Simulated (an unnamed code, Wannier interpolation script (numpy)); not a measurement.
## YTe: Hall response under strain

How sensitive is the Hall response of YTe to the lattice?

Main program and level: unnamed code; LDA, plane waves, spinors with spin–orbit coupling; Wannier interpolation.

Most raw output is cut from this account.

The database entry behind the starting cell differs from later determinations by our own check (0.1 to 0.3 % short, probably kX units), so it need not match the best structure at ambient conditions.

### 1. Starting point

The structure is cubic, space group Fm-3m (No. 225). Conventional cell: a = 6.080 Å, b = 6.080 Å, c = 6.080 Å, α = 90.00°, β = 90.00°, γ = 90.00°. Nearest to Y lie 6 Te at 3.04 Å. Nearest to Te lie 6 Y at 3.04 Å. Farther neighbours and most contacts between anions are not listed.

The cell is taken from the Crystallography Open Database. 

### 2. SCF on spinors, the unnamed code

A spin Hall current needs spin–orbit coupling here, so the states are spinors from the start. The run fixes the density and the energy scale for the windows of the Wannier step. A path through the zone is solved too, as a test for the model.

File input.yaml:

```yaml
crystal:
  lattice:
    - [0.0, 3.04, 3.04]
    - [3.04, 0.0, 3.04]
    - [3.04, 3.04, 0.0]
  atoms:
    - { symbol: "Y", position: [0.5, 0.5, 0.5] }
    - { symbol: Te, position: [0.0, 0.0, 0.0] }
kpoints:
  mp_grid: { grid: [6, 6, 6] }
  band_path:
    path:
      - [0.0, 0.0, 0.0]
      - [0.5, 0.0, 0.5]
      - [0.625, 0.25, 0.625]
      - [0.375, 0.375, 0.75]
      - [0.0, 0.0, 0.0]
      - [0.5, 0.5, 0.5]
    npoints: 15
scf:
  occupations: { method: fermi_dirac, width: 0.05 }
  n_extra_bands: 13
  max_iter: 120
hamiltonian:
  xc: lda
magnetization:
  noncollinear: true
  spin_orbit: true
output:
  write_bands: true
  eigenvalues: true
checkpoint:
  write: ck
```

The run is started by

```bash
> dft run input.yaml --threads 2 --pin off --max-ram 5120MiB --backend cpu --events-out ev --progress --plain --runs-dir out
```

Run time: 13 s. Hardware: 2 threads of Arm Neoverse V2, shared host; peak memory 0.47 GiB; 25 s of CPU time.

Numbers from this step:

```yaml
fermi_energy: 12.17 eV
```

The run, held to time reversal, converged; its Fermi energy lies at 12.17 eV on this program's zero.

### 3. The Wannier set

Hall sums need up to millions of k-points, far too many to solve directly. Wannier functions carry the Hamiltonian from a coarse mesh to any point. States in the frozen window are kept exactly on the mesh, and the wide outer window gives the s and p orbitals states to project on.

Trial orbitals: Y 5s, Y 4d, Te 5s and Te 5p (20 spinor functions). The windows are counted from the Fermi energy of the run before: outer to 10.7 eV above it, frozen to 1.1 eV.

input.yaml, the sections that differ from step 2:

```yaml
kpoints:
  mp_grid: { grid: [6, 6, 6] }
checkpoint:
  read: ck
output:
  wannier:
    kmesh: [4, 4, 4]
    projections:
      - { species: "Y", l: s, shell: 5 }
      - { species: "Y", l: d, shell: 4 }
      - { species: Te, l: s, shell: 5 }
      - { species: Te, l: p, shell: 5 }
    seedname: w
    disentanglement: { window: [-1.32, 22.85], frozen_window: [-1.32, 13.25] }
# crystal, scf, hamiltonian, magnetization: as in step 2
```

Wall time 11 s (2 threads); peak memory 0.49 GiB; 20 s of CPU time.

The run warns that some states missed the solver's threshold; the test on the path below shows whether that reached the model.

The run wrote the overlaps, projections and energies for the next step.

### 4. Berry-phase sums

The spin Berry curvature peaks sharply where spin–orbit coupling splits states near the Fermi energy, so the sum is repeated on finer meshes, and a temperature smooths the occupation step.

A script picks the subspace from the projections, lowers the spread by a short descent, and takes spin and orbital operators from the orthonormalised projections. Pairs of states closer than 0.02 eV are damped in the spin and orbital sums (the key broadening serves the optics alone). Meshes are rounded to multiples of the Wannier mesh, and the results are averaged over the point group, which imposes its zeros and equalities. The tops of the windows are set anew from the energies on the Wannier mesh. 

File berry.in:

```
seed = w
model = projections
fermi_energy = 12.16941
temperature = 300
threads = 2
electrons = 9
meshes = 28 28 28  60 60 60  88 88 88
reduce_mesh = true
outer_window = -1.32 22.74
frozen_window = -1.32 13.50
subspace_iterations = 15
spread_steps = 150
start = atomic
broadening = 0.05
bands_file = bands.tsv
path = 0 0 0  0.5 0 0.5  0.625 0.25 0.625  0.375 0.375 0.75  0 0 0  0.5 0.5 0.5
check_window = 1.33
```

The run is started by

```bash
> python berry.py berry.in
```

Elapsed: 24 s, on 2 threads; peak memory 0.16 GiB; 44 s of CPU time.

The model misses the run's bands near the Fermi energy by more than 50 meV r.m.s. or 400 meV, so its sums are not taken as properties.

Read from the output:

```yaml
least_singular_value_of_the_projections: 1.84e-8
miss_along_the_path_near_the_fermi_energy_r_m_s: 0.07951 eV
miss_along_the_path_near_the_fermi_energy_largest: 0.5278 eV
```

### 5. SCF on spinors, the unnamed code

The cell is changed (volume strain +0.060, counted from the unstrained cell), and the chain is run anew.

The cell differs from the one that the last finished run ended in (a 4.299 → 4.384 Å, b 4.299 → 4.384 Å, c 4.299 → 4.384 Å).

input.yaml, the sections that differ from step 3:

```yaml
crystal:
  lattice:
    - [0.0, 3.09962298, 3.09962298]
    - [3.09962298, 0.0, 3.09962298]
    - [3.09962298, 3.09962298, 0.0]
  atoms:
    - { symbol: "Y", position: [0.5, 0.5, 0.5] }
    - { symbol: Te, position: [0.0, 0.0, 0.0] }
kpoints:
  mp_grid: { grid: [6, 6, 6] }
  band_path:
    path:
      - [0.0, 0.0, 0.0]
      - [0.5, 0.0, 0.5]
      - [0.625, 0.25, 0.625]
      - [0.375, 0.375, 0.75]
      - [0.0, 0.0, 0.0]
      - [0.5, 0.5, 0.5]
    npoints: 15
output:
  write_bands: true
  eigenvalues: true
checkpoint:
  write: ck
# scf, hamiltonian, magnetization: as in step 3
```

The run is started by

```bash
> dft run input.yaml --threads 2 --pin off --max-ram 5120MiB --backend cpu --events-out ev --progress --plain --runs-dir out
```

Elapsed: 13 s, on 2 threads; peak memory 0.48 GiB; 26 s of CPU time.

Numbers from this step:

- Fermi energy: 11.38 eV

The run, held to time reversal, converged; its Fermi energy lies at 11.38 eV on this program's zero.

### 6. Overlaps and projections

The Wannier step is made anew for this run.

Trial orbitals: Y 5s, Y 4d, Te 5s and Te 5p (20 spinor functions). The windows are counted from the Fermi energy of the run before: outer to 10.3 eV above it, frozen to 0.7 eV.

input.yaml, the sections that differ from step 5:

```yaml
kpoints:
  mp_grid: { grid: [6, 6, 6] }
checkpoint:
  read: ck
output:
  wannier:
    kmesh: [4, 4, 4]
    projections:
      - { species: "Y", l: s, shell: 5 }
      - { species: "Y", l: d, shell: 4 }
      - { species: Te, l: s, shell: 5 }
      - { species: Te, l: p, shell: 5 }
    seedname: w
    disentanglement: { window: [-1.91, 21.68], frozen_window: [-1.91, 12.03] }
# crystal, scf, hamiltonian, magnetization: as in step 5
```

It took 11 s on 2 threads; peak memory 0.5 GiB; 21 s of CPU time.

The run warns that some states missed the solver's threshold; the test on the path below shows whether that reached the model.

The run wrote the overlaps, projections and energies for the next step.

### 7. Berry-phase sums

The script again builds its own model from the overlaps and sums it.

File berry.in:

```
seed = w
model = projections
fermi_energy = 11.37878
temperature = 300
threads = 2
electrons = 9
meshes = 28 28 28  60 60 60  88 88 88
reduce_mesh = true
outer_window = -1.91 21.52
frozen_window = -1.91 12.28
subspace_iterations = 15
spread_steps = 150
start = atomic
broadening = 0.1
bands_file = bands.tsv
path = 0 0 0  0.5 -0 0.5  0.625 0.25 0.625  0.375 0.375 0.75  0 0 0  0.5 0.5 0.5
check_window = 0.9
```

The run is started by

```bash
> python berry.py berry.in
```

It took 23 s on 2 threads; peak memory 0.16 GiB; 42 s of CPU time.

The model misses the run's bands near the Fermi energy by more than 50 meV r.m.s. or 400 meV, so its sums are not taken as properties.

This step gave:

```yaml
least_singular_value_of_the_projections: 0.3402
miss_along_the_path_near_the_fermi_energy_r_m_s: 0.07150 eV
miss_along_the_path_near_the_fermi_energy_largest: 0.4681 eV
```

### 8. Self-consistent run, the unnamed code

The cell is changed (volume strain +0.030, counted from the unstrained cell), and the chain is run anew.

The cell differs from the one that the last finished run ended in (a 4.384 → 4.342 Å, b 4.384 → 4.342 Å, c 4.384 → 4.342 Å).

input.yaml, the sections that differ from step 6:

```yaml
crystal:
  lattice:
    - [0.0, 3.07010097, 3.07010097]
    - [3.07010097, 0.0, 3.07010097]
    - [3.07010097, 3.07010097, 0.0]
  atoms:
    - { symbol: "Y", position: [0.5, 0.5, 0.5] }
    - { symbol: Te, position: [0.0, 0.0, 0.0] }
kpoints:
  mp_grid: { grid: [6, 6, 6] }
  band_path:
    path:
      - [0.0, 0.0, 0.0]
      - [0.5, 0.0, 0.5]
      - [0.625, 0.25, 0.625]
      - [0.375, 0.375, 0.75]
      - [0.0, 0.0, 0.0]
      - [0.5, 0.5, 0.5]
    npoints: 15
output:
  write_bands: true
  eigenvalues: true
checkpoint:
  write: ck
# scf, hamiltonian, magnetization: as in step 6
```

The run is started by

```bash
> dft run input.yaml --threads 2 --pin off --max-ram 5120MiB --backend cpu --events-out ev --progress --plain --runs-dir out
```

The job ended after 13 s (2 threads; peak memory 0.47 GiB; 25 s of CPU time).

This step gave:

```
Fermi energy : 11.76 eV
```

The run, held to time reversal, converged; its Fermi energy lies at 11.76 eV on this program's zero.

### 9. Wannier functions

Trial orbitals: Y 5s, Y 4d, Te 5s and Te 5p (20 spinor functions). The windows are counted from the Fermi energy of the run before: outer to 10.5 eV above it, frozen to 0.9 eV.

input.yaml, the sections that differ from step 8:

```yaml
kpoints:
  mp_grid: { grid: [6, 6, 6] }
checkpoint:
  read: ck
output:
  wannier:
    kmesh: [4, 4, 4]
    projections:
      - { species: "Y", l: s, shell: 5 }
      - { species: "Y", l: d, shell: 4 }
      - { species: Te, l: s, shell: 5 }
      - { species: Te, l: p, shell: 5 }
    seedname: w
    disentanglement:
      window: [-1.62, 22.25]
      frozen_window: [-1.62, 12.62]
      conv_tol: 1.0e-07
      mix: 1.0
    minimise: true
    conv_tol: 1.0e-05
    max_iter: 1500
    write_tb: true
# crystal, scf, hamiltonian, magnetization: as in step 8
```

Run time: 28 s. Hardware: 2 threads; peak memory 0.5 GiB; 53 s of CPU time.

Numbers from this step:

```
gauge-invariant spread                         : 37.91 Å²
total spread                                   : 44.89 Å²
line searches of the spread                    : 31
subspace iterations                            : 22
mean miss of frozen states between mesh points : 0.02297 eV
```

The run warns that some states missed the solver's threshold; the test on the path below shows whether that reached the model.

### 10. Sums over the zone

File berry.in:

```
seed = w
model = projections
fermi_energy = 11.76381
temperature = 300
threads = 2
electrons = 9
meshes = 28 28 28  60 60 60  88 88 88
reduce_mesh = true
outer_window = -1.62 22.17
frozen_window = -1.62 12.87
subspace_iterations = 15
spread_steps = 150
start = atomic
broadening = 0.1
bands_file = bands.tsv
path = 0 0 0  0.5 0 0.5  0.625 0.25 0.625  0.375 0.375 0.75  0 0 0  0.5 0.5 0.5
check_window = 1.11
```

The run is started by

```bash
> python berry.py berry.in
```

It took 24 s on 2 threads; peak memory 0.16 GiB.

The model misses the run's bands near the Fermi energy by more than 50 meV r.m.s. or 400 meV, so its sums are not taken as properties.

Numbers from this step:

```
least singular value of the projections            : 6.94e-5
miss along the path near the Fermi energy, r.m.s.  : 0.07946 eV
miss along the path near the Fermi energy, largest : 0.5150 eV
```

### 11. Summary of results

```json
{
 "comparison": "none obtained"
}
```

What this shows: Fewer than two runs gave values that stand (unstrained: the model missed its limits, volume strain +0.060: the model missed its limits and volume strain +0.030: the model missed its limits), so the series gives no comparison.

[Logs and program files are shortened in this print: banners, set-up blocks, solver, clock and traceback lines can be left out without a mark of their own.]

[Logs are printed without paths, hosts, clocks, repeated set-up lines and the standing remarks that a program may print on its own settings, such as how far it seeks lower states.]

[Hosts, paths, dates, database ids (printed as entryN), source tags and the programs' standing remarks are cut or masked in the printed files.]

[Where a cell is said to come from a database of computed structures, the database is the Materials Project.]

[Lattice constants of own cells that a recipe calls measured were typed without a cited source.]
